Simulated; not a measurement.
# Optical response of H3C2

Aim: the dielectric function of H3C2, and the optical constants that follow from it. The cell comes from an older database entry, whose edges can differ from later determinations, mostly by under a per cent.

Program: an electronic-structure code. Level of theory: DFT, PBE, plane-wave PAW, default files, scalar-relativistic, independent-particle optical response without local fields. Results are calculated unless marked as measured.

## Step 1: Set-up

Symmetry: C2/m, No. 12, monoclinic system. The conventional cell has a = 7.159 Å, b = 6.455 Å, c = 4.078 Å, α = 90.00°, β = 101.05°, γ = 90.00°. C has 3 H at 1.07 to 1.09 Å and 1 C at 1.47 Å nearest. Nearest to C lie 2 C at 1.20 to 1.47 Å. Nearest to H lie 1 C at 1.07 Å. H has 1 C at 1.09 Å nearest. Farther neighbours are not listed.

## Step 2: Ground state and bands

First the ground state: is it a metal or has it a gap?

This step: DFT, PBE, plane-wave PAW, default files, scalar-relativistic, ground state.

File input.yaml:

```yaml
crystal:
  lattice:
    - [3.579445, -3.227645, 0.0]
    - [3.579445, 3.227645, 0.0]
    - [-0.7818911305, 0.0, 4.0025240002]
  atoms:
    - { symbol: C, position: [0.7268, 0.7268, 0.719] }
    - { symbol: C, position: [0.2732, 0.2732, 0.281] }
    - { symbol: C, position: [0.9213, 0.9213, 0.9161] }
    - { symbol: C, position: [0.0787, 0.0787, 0.0839] }
    - { symbol: H, position: [0.4854, 0.217, 0.2281] }
    - { symbol: H, position: [0.783, 0.5146, 0.7719] }
    - { symbol: H, position: [0.5146, 0.783, 0.7719] }
    - { symbol: H, position: [0.217, 0.4854, 0.2281] }
    - { symbol: H, position: [0.73, 0.73, 0.4525] }
    - { symbol: H, position: [0.27, 0.27, 0.5475] }
kpoints:
  mp_grid: { grid: [5, 5, 6] }
  band_path:
    path:
      - [[0.0, 0.0, 0.0], [0.43696511, 0.43696511, -0.62541379], [0.39427214, 0.39427214, -0.64605145], [0.5, 0.5, -0.5], [0.60999345, 0.39000655, -0.5]]
      - [[0.39000655, -0.39000655, 0.5], [0.0, 0.0, 0.5], [0.47965808, 0.47965808, 0.39522387], [0.60572786, 0.60572786, -0.35394855]]
      - [[0.52034192, -0.47965808, -0.39522387], [0.56303489, -0.43696511, -0.37458621], [0.5, -0.5, 0.0], [0.0, 0.0, 0.0], [0.5, 0.0, -0.5]]
      - [[0.5, 0.0, 0.0], [0.0, 0.0, 0.0]]
    npoints: 5
scf:
  occupations: { method: fermi_dirac, width: 0.05 }
  n_extra_bands: 14
hamiltonian:
  xc: pbe
  pseudopotentials: { kind: paw }
output:
  forces: true
  stress: true
  populations: true
  write_bands: true
```

Run with:

```console
$ dft run input.yaml --threads 4 --pin off --max-ram 8192MiB --backend cpu --events-out ev --progress --plain --runs-dir out
```

Numbers of over 12 decimals in the logs are rounded to 6 here.

Output:

```text
scf.n_extra_bands = 14 over 11 filled bands (N_el = 22.0): the run solves 25 bands
Engine: dft, x86_64-unknown-linux-gnu
Pseudopotentials: kind: paw
Pseudopotential: C, paw, valence charge 4, recommended cutoff 420 eV (normal), C.paw
Pseudopotential: H, paw, valence charge 1, recommended cutoff 420 eV (normal), H.paw
Functional definition: PBE
  parameter kappa = 0.804
  parameter beta = 0.066725
  exchange = pbe_x(kappa = kappa, mu = beta*pi^2/3)
  correlation = pbe_c(beta = beta)
Crystal: 10 atoms, lattice volume = 92.484 Å³
Basis set: ecut = 420 eV, 1795 PW (Γ), exchange–correlation on 72×72×60 points (8 copies of the dense FFT grid, shifted against one another)
Bands: 25, of which v1, the nominal top of the filled ones, is band 11 counted from 1 (10 counted from 0)
Symmetry: 4 space group operations
Space group: C2/m (ITA 12), of the structure as read, at distance tolerance 4.5e-5 Å
k-points: 48 of 150
Non-local potential: C, projectors of the file, l = 0: 2, l = 1: 2, l = 2: 1
Non-local potential: H, projectors of the file, l = 0: 2, l = 1: 1
PAW form: soft (Blöchl's): semilocal exchange-correlation on the pseudo side does not see the compensation charge
PAW one-centre angular grid: C, 110 points (default); XC on 64 Gauss nodes
PAW one-centre angular grid: H, 110 points (default); XC on 64 Gauss nodes
Initial density: superposition of atomic densities (neutral atoms: chi_scale 0, normalization atom), corrected by the library's trained network
Initial wavefunctions: pseudopotential atomic-orbital guess
Functional: x = pbe(κ = 0.804, μ = 0.219515), c = pbe(β = 0.066725)
SCF iter   1: F=—  HF=-1098.450250 eV  |F-HF|=—  |Δ(HF+E_count)|=         —  Δρ=6.32e-3  dr2=8.67e-2  ethr=1.77e-3  ⟨swp⟩=6.1  Hψ=6153  notcnv=0  defer=54
preconditioner: auto → none  [insulator: Δε(μ)=5.205 eV  Ē_g=16.481 eV  σ=0.050 eV  W_gap=1.00  n_scr=16 (ndim 8)  ℏωp=18.1 eV  f_vac=0.040  D(μ)=0.00/eV (n_scr^D=0)  ε∞_Penn≈2.2]
SCF iter   2: F=—  HF=-1098.428538 eV  |F-HF|=—  |Δ(HF+E_count)|=   2.17e-2  Δρ=4.16e-3  dr2=1.16e-2  ethr=3.94e-4  ⟨swp⟩=2.0  Hψ=1991  notcnv=0  defer=359
SCF iter   3: F=—  HF=-1098.428443 eV  |F-HF|=—  |Δ(HF+E_count)|=   9.47e-5  Δρ=1.50e-3  dr2=1.43e-3  ethr=5.28e-5  ⟨swp⟩=2.0  Hψ=1515  notcnv=0  defer=359
SCF iter   4: F=—  HF=-1098.429591 eV  |F-HF|=—  |Δ(HF+E_count)|=   1.15e-3  Δρ=4.35e-4  dr2=1.38e-4  ethr=6.52e-6  ⟨swp⟩=2.8  Hψ=1401  notcnv=0  defer=359
SCF iter   5: F=—  HF=-1098.429663 eV  |F-HF|=—  |Δ(HF+E_count)|=   7.15e-5  Δρ=1.05e-4  dr2=4.45e-6  ethr=6.28e-7  ⟨swp⟩=2.0  Hψ=1250  notcnv=0  defer=359
SCF iter   6: F=—  HF=-1098.429673 eV  |F-HF|=—  |Δ(HF+E_count)|=   9.95e-6  Δρ=1.74e-5  dr2=1.46e-7  ethr=2.02e-8  ⟨swp⟩=2.0  Hψ=1364  notcnv=0  defer=359
SCF iter   7: F=-1098.429673 eV  HF=-1098.429673 eV  |F-HF|=1.94e-9  |Δ(HF+E_count)|=   1.92e-7  Δρ=2.57e-6  dr2=3.29e-9  ethr=4.55e-10  ⟨swp⟩=10.2  Hψ=6438  notcnv=0
SCF 1 converged in 7 iterations: F = -1098.429673 eV  dr2 = 3.29e-9
  greatest PAW one-centre occupation: 0.694 electrons in one spin orbital (limit 2), on the C atom at site 3 (counted from 0), in its partial waves of l = 0
NSCF: frozen V_eff on 64 k-points
SCF converged after 7 iterations
Free energy (F): -1098.429673 eV
Harris-Foulkes:  -1098.429673 eV  (|F-HF|=1.94e-9)
Internal energy: -1098.429673 eV  (E = F + TS)
E sigma→0 (E₀):  -1098.429673 eV
Fermi energy:    1.935861 eV
--- Per-component energies (eV) ---
  E_band       = -148.478476
  E_kinetic    = 446.185775
  E_local      = -978.902292  (includes V_loc(G=0)·N_el)
  E_nonlocal   = 121.023160
  E_hartree    = 300.670637
  E_xc         = -245.218767
  E_vxc        = -305.934375  (∫ρ·V_xc dr)
  E_paw        = -401.406555  (= ΣΔE_a)
  E_vpaw       = -32.183072  (= ΣTr[D̂ρ^β])
  E_aug_tail   = -0.008331  (compensation charges beyond the density's cutoff)
  E_ewald      = -340.773300
  E_smearing   = -0.000000  (= −TS)
  E_closure    = -0.000000  (closes the sum)
  Σ components = -1098.429673   (vs F -1098.429673, Δ=0.00e0)
--- Forces (eV/Å), atoms counted from 1 ---
  atom   1  C      1.13311456     0.00000000     0.06453197
  atom   2  C     -1.13311456     0.00000000    -0.06453197
  atom   3  C     -1.48496441    -0.00000000    -0.88506927
  atom   4  C      1.48496441     0.00000000     0.88506927
  atom   5  H      0.40871957    -0.70866893    -0.16115920
  atom   6  H     -0.40871957    -0.70866893     0.16115920
  atom   7  H     -0.40871957     0.70866893     0.16115920
  atom   8  H      0.40871957     0.70866893    -0.16115920
  atom   9  H      0.04402185    -0.00000000    -0.20060256
  atom  10  H     -0.04402185     0.00000000     0.20060256
  max |Σ_I F_I| component: 2.22e-16 eV/Å
--- Stress (GPa, compression-positive) ---
        3.298644      -0.000000      -0.302913
       -0.000000       5.250565       0.000000
       -0.302915       0.000000       2.651093
  P = ⅓ Tr σ = 3.7334 GPa (37.334 kbar)
--- Band table (eV; the first three rows and the last of 48) ---
  k-point 0: bands = [... 7 lower, -4.7805, -4.7485, -1.8412, -1.4291, 4.3503, 5.3486, 6.2536, 7.7776, ... 10 higher]
  k-point 1: bands = [... 7 lower, -4.9871, -4.8104, -1.7685, -1.2847, 4.7178, 5.5551, 5.9437, 8.0781, ... 10 higher]
  k-point 2: bands = [... 7 lower, -5.2411, -4.8976, -1.6144, -1.1155, 5.3447, 5.3964, 6.2888, 7.9003, ... 10 higher]
  k-point 47: bands = [... 7 lower, -5.1936, -4.9905, -0.7850, -0.6305, 5.7760, 5.9213, 7.3201, 7.3684, ... 10 higher]
--- Löwdin populations: 10 sites ---
  site symbol       q [e]
     0      C      4.4726
     1      C      4.4726
     2      C      4.0358
     3      C      4.0358
     4      H      0.7815
     5      H      0.7815
     6      H      0.7815
     7      H      0.7815
     8      H      0.7864
     9      H      0.7864
  spilling = 0.012919 (of n_electrons = 22.000000)
```

Elapsed: 7.9 s, on 4 threads of Intel Xeon Platinum 8488C (Sapphire Rapids), shared host; peak memory 0.56 GiB.

Read-outs, printed or worked out from the files:

- free energy: -1098.4297 eV
- Fermi energy: 1.936 eV
- gap by band count: 4.981 eV
- electrons: 22
- symmetry operations: 4
- pressure: 3.733 GPa
- gap on the k-mesh: 4.981 eV
- volume: 92.48 Å³
- gap on the path: 4.871 eV
- least direct gap on the path: 5.283 eV

There is a gap, 4.87 eV on the path, so no carriers' term is needed. The cell is left with a pressure of 3.7 GPa and forces up to 1.73 eV/Å, as it stands unrelaxed at this level.

Electronic bands along the path, in eV, zero at the Fermi level; v1 is the highest filled band, c1 the lowest empty one:

| point | v4 | v3 | v2 | v1 | c1 | c2 | c3 | c4 |
| --- | --- | --- | --- | --- | --- | --- | --- | --- |
| Γ | -6.72 | -6.68 | -3.78 | -3.37 | 2.41 | 3.41 | 4.32 | 5.84 |
| 0.40 of the way | -6.88 | -6.86 | -3.38 | -3.17 | 3.57 | 3.98 | 4.10 | 5.83 |
| Y | -7.15 | -6.80 | -2.75 | -2.52 | 3.93 | 4.06 | 5.32 | 5.74 |
| 0.40 of the way | -7.11 | -6.77 | -2.77 | -2.55 | 3.92 | 4.10 | 5.24 | 5.67 |
| F | -7.05 | -6.72 | -2.81 | -2.60 | 3.89 | 4.12 | 5.09 | 5.62 |
| 0.40 of the way | -7.20 | -6.88 | -2.74 | -2.52 | 3.94 | 4.07 | 5.50 | 5.86 |
| L | -7.21 | -7.03 | -2.69 | -2.46 | 3.93 | 3.93 | 5.83 | 5.94 |
| 0.40 of the way | -7.21 | -7.00 | -2.69 | -2.48 | 3.91 | 3.94 | 5.73 | 5.77 |
| I | -7.10 | -6.91 | -2.73 | -2.59 | 3.82 | 4.00 | 5.32 | 5.37 |
| jump to I1 | -7.10 | -6.91 | -2.73 | -2.59 | 3.82 | 4.00 | 5.32 | 5.37 |
| 0.40 of the way | -6.81 | -6.75 | -3.04 | -2.87 | 3.48 | 3.97 | 4.72 | 4.84 |
| Z | -7.08 | -6.92 | -3.47 | -3.01 | 3.21 | 3.68 | 4.99 | 5.58 |
| 0.60 of the way | -7.04 | -6.78 | -2.97 | -2.90 | 3.74 | 4.39 | 5.07 | 5.78 |
| H | -7.23 | -6.89 | -2.71 | -2.47 | 3.92 | 3.96 | 5.50 | 5.84 |
| 0.60 of the way | -6.55 | -6.39 | -2.97 | -2.52 | 2.83 | 3.77 | 4.42 | 5.03 |
| F1 | -7.05 | -6.72 | -2.81 | -2.60 | 3.89 | 4.12 | 5.09 | 5.62 |
| jump to H1 | -7.23 | -6.89 | -2.71 | -2.47 | 3.92 | 3.96 | 5.50 | 5.84 |
| 0.40 of the way | -7.20 | -6.86 | -2.72 | -2.48 | 3.93 | 4.00 | 5.43 | 5.82 |
| Y1 | -7.15 | -6.80 | -2.75 | -2.52 | 3.93 | 4.06 | 5.32 | 5.74 |
| 0.40 of the way | -6.85 | -6.55 | -2.82 | -2.50 | 3.55 | 3.87 | 4.93 | 4.99 |
| X | -6.54 | -6.38 | -2.98 | -2.50 | 2.79 | 3.80 | 4.76 | 4.92 |
| 0.40 of the way | -6.73 | -6.61 | -3.08 | -2.94 | 3.00 | 3.88 | 4.19 | 5.62 |
| Γ | -6.72 | -6.68 | -3.78 | -3.37 | 2.41 | 3.41 | 4.32 | 5.84 |
| 0.40 of the way | -6.83 | -6.80 | -3.56 | -3.15 | 3.26 | 3.80 | 4.11 | 5.92 |
| N | -7.00 | -6.58 | -3.46 | -2.63 | 3.41 | 4.29 | 5.20 | 5.87 |
| jump to M | -6.79 | -6.70 | -3.35 | -2.74 | 2.84 | 3.33 | 4.16 | 4.77 |

## Step 3: Spectrum

The spectrum is a sum over vertical transitions between filled and empty bands at the fixed density, so many empty bands are needed.

This step: DFT, PBE, plane-wave PAW, default files, scalar-relativistic, independent-particle optical response without local fields.

input.yaml, the sections that differ from step 2:

```yaml
kpoints:
  mp_grid: { grid: [5, 5, 6] }
scf:
  occupations: { method: fixed }
output:
  optics:
    e_range: [0, 14]
    de: 0.05
    sigma: 0.15
    nscf_kmesh: { grid: [6, 6, 6] }
    bands: { spectra_wanted_up_to: 14 }
# crystal, hamiltonian: as in step 2
```

Output:

```text
[...]
Crystal: 10 atoms, lattice volume = 92.484 Å³
Basis set: ecut = 420 eV, 1795 PW (Γ)
Bands: 21, of which v1, the nominal top of the filled ones, is band 11 counted from 1 (10 counted from 0)
Symmetry: 4 space group operations
[...]
k-points: 48 of 150
[...]
SCF iter   1: F=—  HF=-1098.450050 eV  |F-HF|=—  |Δ(HF+E_count)|=         —  Δρ=6.32e-3  dr2=8.64e-2  ethr=1.77e-3  ⟨swp⟩=4.8  Hψ=4225  notcnv=0  defer=341
[...]
SCF iter   9: F=-1098.429693 eV  HF=-1098.429693 eV  |F-HF|=3.64e-12  |Δ(HF+E_count)|=  3.00e-11  Δρ=7.05e-8  dr2=1.79e-12  ethr=1.00e-12  ⟨swp⟩=9.1  Hψ=4863  notcnv=0
SCF 1 converged in 9 iterations: F = -1098.429693 eV  dr2 = 1.79e-12
[...]
NSCF: frozen V_eff on 68 k-points
[...]
output.optics: what the bands over the 36 summed would add to eps1, eps2 and the energy-loss function is held between a lower and an upper bound (7 Lanczos steps). eps1, eps2 and their loss function (loss_summed_bands) are given on every row as the summed bands alone make them. Along an axis, on a row where the two bounds hold the loss function to about 1 % of the greater of itself and 0.5 % of |1/eps|, its cell (loss_completed) is given, with the completed eps1 and eps2 that it is formed of (a cell that is left empty reads nan in the table and null in the record). The two bounds hold it so along every axis on all 281 rows up to 14.000 eV. [rest of the remark cut]
SCF converged after 9 iterations
Free energy (F): -1098.429693 eV
[...]
Internal energy: -1098.429693 eV  (E = F + TS)
E sigma→0 (E₀):  -1098.429693 eV
Fermi energy:    -0.630467 eV
[...]
--- Band table (eV; the first three rows and the last of 48) ---
  k-point 0: bands = [... 7 lower, -4.7805, -4.7485, -1.8412, -1.4291, 4.3504, 5.3486, 6.2536, 7.7776, ... 6 higher]
  k-point 1: bands = [... 7 lower, -4.9871, -4.8104, -1.7685, -1.2847, 4.7178, 5.5551, 5.9437, 8.0781, ... 6 higher]
  k-point 2: bands = [... 7 lower, -5.2411, -4.8976, -1.6144, -1.1155, 5.3447, 5.3964, 6.2888, 7.9003, ... 6 higher]
  k-point 47: bands = [... 7 lower, -5.1936, -4.9905, -0.7850, -0.6305, 5.7761, 5.9213, 7.3201, 7.3684, ... 6 higher]
```

The job ended after 16 s (4 threads; peak memory 1 GiB).

Read-outs, printed or worked out from the files:

```
electronic dielectric constant ε∞, mean over x, y and z (by symmetry where fewer were run) : 2.790
absorption onset, first axis (α over 10⁴ cm⁻¹, or the direct gap if that lies higher)      : 5.511 eV
main peak of Im epsilon, first axis                                                        : 6.390 eV
centre of weight of the strongest loss peak in the window                                  : 8.445 eV
least direct gap on the mesh                                                               : 5.283 eV
bands summed                                                                               : 36
spectra valid up to                                                                        : 20.66 eV
program's estimate of the k-sum error in Im epsilon                                        : 0.11 %
electrons in the f-sum                                                                     : 16.80
```

The Im ε has structure finer than the step of the table below, so its rows give means over 0.5 eV, whole bins alone (the curve runs from 0 to 14 eV). Peaks (eV: height): E ∥ x 6.40: 14.9; E ∥ y 6.35: 1.30, 10.50: 3.07, 12.10: 5.24; E ∥ z 6.55: 6.52, 9.95: 3.20, 11.80: 3.21, 13.80: 2.92.

The Im ε by photon energy; means over each step:

| photon energy (eV) | E ∥ x | E ∥ y | E ∥ z |
| --- | --- | --- | --- |
| 5.0 | 1.1e-4 | 2.3e-4 | 7.7e-5 |
| 5.5 | 0.207 | 0.0167 | 0.165 |
| 6.0 | 5.05 | 0.553 | 2.25 |
| 6.5 | 13.2 | 1.24 | 6.05 |
| 7.0 | 6.71 | 0.759 | 3.15 |
| 7.5 | 2.06 | 0.517 | 1.09 |
| 8.0 | 1.09 | 0.758 | 0.866 |
| 8.5 | 0.677 | 0.536 | 0.599 |
| 9.0 | 0.446 | 0.545 | 0.608 |
| 9.5 | 0.493 | 0.901 | 1.41 |
| 10.0 | 1.17 | 1.66 | 2.94 |
| 10.5 | 1.89 | 2.80 | 2.36 |
| 11.0 | 1.60 | 2.29 | 1.88 |
| 11.5 | 1.87 | 2.91 | 2.40 |
| 12.0 | 2.06 | 4.61 | 2.96 |
| 12.5 | 1.59 | 3.73 | 2.79 |
| 13.0 | 1.61 | 2.99 | 2.28 |
| 13.5 | 2.55 | 2.91 | 2.69 |

The Re ε by photon energy:

```
photon energy (eV)   E ∥ x    E ∥ y   E ∥ z
               0.0    3.28     2.34    2.75
               0.5    3.29     2.35    2.75
               1.0    3.31     2.35    2.77
               1.5    3.36     2.37    2.80
               2.0    3.44     2.39    2.84
               2.5    3.54     2.42    2.90
               3.0    3.69     2.45    2.98
               3.5    3.89     2.50    3.10
               4.0    4.19     2.57    3.26
               4.5    4.64     2.66    3.50
               5.0    5.43     2.79    3.90
               5.5    7.28     3.03    4.86
               6.0    12.1     3.73    6.48
               6.5    1.78     2.81    3.60
               7.0   -4.80     2.38  -0.621
               7.5   -1.98     2.77    1.02
               8.0  -0.695     2.74    1.52
               8.5   0.205     2.82    2.05
               9.0   0.927     3.28    2.73
               9.5    1.62     3.67    3.60
              10.0    2.46     4.18    2.52
              10.5    1.74     3.25    1.82
              11.0    1.55     3.01    1.87
              11.5    1.91     3.52    2.73
              12.0   0.930     2.96    1.46
              12.5    1.36    0.483    1.29
              13.0    1.60     1.03   0.865
              13.5    1.95    0.206    1.12
              14.0   0.558  -0.0530   0.150
```

The reflectivity at normal incidence has structure finer than the step of the table below, so its rows give means over 0.5 eV, whole bins alone (the curve runs from 0 to 14 eV). Peaks (eV: height): E ∥ x 7.20: 57.3; E ∥ y 6.10: 10.8, 10.40: 16.7, 12.20: 26.6; E ∥ z 6.85: 32.2, 9.90: 16.7, 12.75: 18.0.

Reflectivity at normal incidence against photon energy; means over each step:

```csv
photon energy (eV),E ∥ x (%),E ∥ y (%),E ∥ z (%)
0.5,8.35,4.41,6.15
1.0,8.47,4.45,6.22
1.5,8.67,4.51,6.34
2.0,8.96,4.60,6.52
2.5,9.37,4.72,6.78
3.0,9.94,4.88,7.12
3.5,10.7,5.09,7.59
4.0,11.8,5.36,8.24
4.5,13.4,5.74,9.21
5.0,16.0,6.31,10.8
5.5,21.4,7.38,14.3
6.0,32.6,9.95,20.7
6.5,44.7,8.61,28.4
7.0,54.9,5.78,27.2
7.5,50.2,6.57,6.39
8.0,35.0,7.06,3.72
8.5,12.5,6.90,4.05
9.0,1.72,8.68,6.77
9.5,2.38,10.7,11.6
10.0,7.07,13.7,15.7
10.5,9.81,15.6,12.5
11.0,8.04,12.9,9.77
11.5,9.62,16.0,12.8
12.0,12.0,23.2,16.3
12.5,8.22,24.1,16.3
13.0,8.16,18.9,14.4
13.5,13.7,21.3,16.2
```

The loss function −Im 1/ε at q → 0 has structure finer than the step of the table below, so its rows give means over 0.25 eV, whole bins alone (the curve runs from 0 to 14 eV). Peaks (eV: height): E ∥ x 8.400: 1.35, 12.150: 0.445; E ∥ y 6.750: 0.152, 10.700: 0.184, 12.800: 0.350, 13.600: 0.366; E ∥ z 7.300: 0.723, 10.750: 0.282, 12.950: 0.409.

Loss function −Im 1/ε at q → 0 against energy loss; means over each step:

```
energy loss (eV)    E ∥ x    E ∥ y    E ∥ z
            5.00        0   6.0e-6        0
            5.25   8.3e-5   2.7e-4   1.4e-4
            5.50  0.00193  0.00146  0.00394
            5.75   0.0110  0.00596   0.0205
            6.00   0.0255   0.0353   0.0442
            6.25   0.0449   0.0957   0.0742
            6.50   0.0712    0.132    0.118
            6.75   0.0862    0.148    0.180
            7.00    0.102    0.120    0.344
            7.25    0.149   0.0785    0.646
            7.50    0.251   0.0621    0.506
            7.75    0.395   0.0774    0.351
            8.00    0.672   0.0973    0.283
            8.25     1.15   0.0841    0.198
            8.50     1.31   0.0642    0.131
            8.75    0.936   0.0518   0.0953
            9.00    0.428   0.0470   0.0736
            9.25    0.244   0.0558   0.0743
            9.50    0.168   0.0614   0.0873
            9.75    0.134   0.0681    0.118
           10.00    0.158   0.0801    0.192
           10.25    0.217    0.104    0.241
           10.50    0.284    0.153    0.266
           10.75    0.324    0.179    0.280
           11.00    0.319    0.160    0.265
           11.25    0.287    0.145    0.217
           11.50    0.263    0.140    0.185
           11.75    0.286    0.143    0.216
           12.00    0.394    0.153    0.271
           12.25    0.424    0.206    0.294
           12.50    0.366    0.266    0.298
           12.75    0.355    0.331    0.343
           13.00    0.314    0.305    0.395
           13.25    0.256    0.301    0.340
           13.50    0.248    0.347    0.311
           13.75    0.284    0.353    0.329
```

Table of refractive index n and extinction k by photon energy:

```csv
photon energy (eV),"n, E ∥ x","k, E ∥ x","n, E ∥ y","k, E ∥ y"
0,1.81,0,1.53,0
1,1.82,0,1.53,0
2,1.85,0,1.55,0
3,1.92,0,1.57,0
4,2.05,0,1.60,0
5,2.33,0,1.67,2.9e-6
6,3.52,0.580,1.94,0.120
7,1.24,2.52,1.56,0.238
8,0.539,0.992,1.67,0.242
9,0.987,0.218,1.82,0.139
10,1.61,0.361,2.08,0.382
11,1.37,0.581,1.84,0.611
12,1.27,0.825,2.08,1.17
13,1.38,0.553,1.45,1.03
14,1.30,1.07,1.20,1.23
```

At chosen wavelengths:

```
wavelength (nm)   n x    k x  R (%) x      1/α x   n y    k y  R (%) y      1/α y
           1550  1.82  0.000      8.4  over 1 mm  1.53  0.000      4.4  over 1 mm
            800  1.84  0.000      8.7  over 1 mm  1.54  0.000      4.5  over 1 mm
            532  1.87  0.000      9.2  over 1 mm  1.55  0.000      4.7  over 1 mm
            450  1.90  0.000      9.6  over 1 mm  1.56  0.000      4.8  over 1 mm
            365  1.96  0.000     10.5  over 1 mm  1.58  0.000      5.0  over 1 mm
            308  2.05  0.000     11.9  over 1 mm  1.60  0.000      5.4  over 1 mm
            193  3.12  2.358     44.7     6.5 nm  1.75  0.366      9.0      42 nm
```

Rows near the edge hang on the gap, which this functional as a rule makes too small, and phonon-assisted absorption is left out.

Through 1 µm of it, D65 light comes out colourless (x = 0.313, y = 0.330; 87 % transmitted).

The f-sum over the summed bands holds 16.8 of the cell's 22 electrons outside the frozen cores. Up to 14 eV the strength has a mean oscillator energy of 8.3 eV, and these transitions give 81 % of ε∞ − 1 along x; the rest comes from higher ones.

(Continued in part 2 of 2.)

[Logs are printed without paths, hosts, clocks, repeated set-up lines and the standing remarks that a program may print on its own settings, such as how far it seeks lower states.]

[Hosts, paths, dates, database ids (printed as entryN), source tags and the programs' standing remarks are cut or masked in the printed files.]
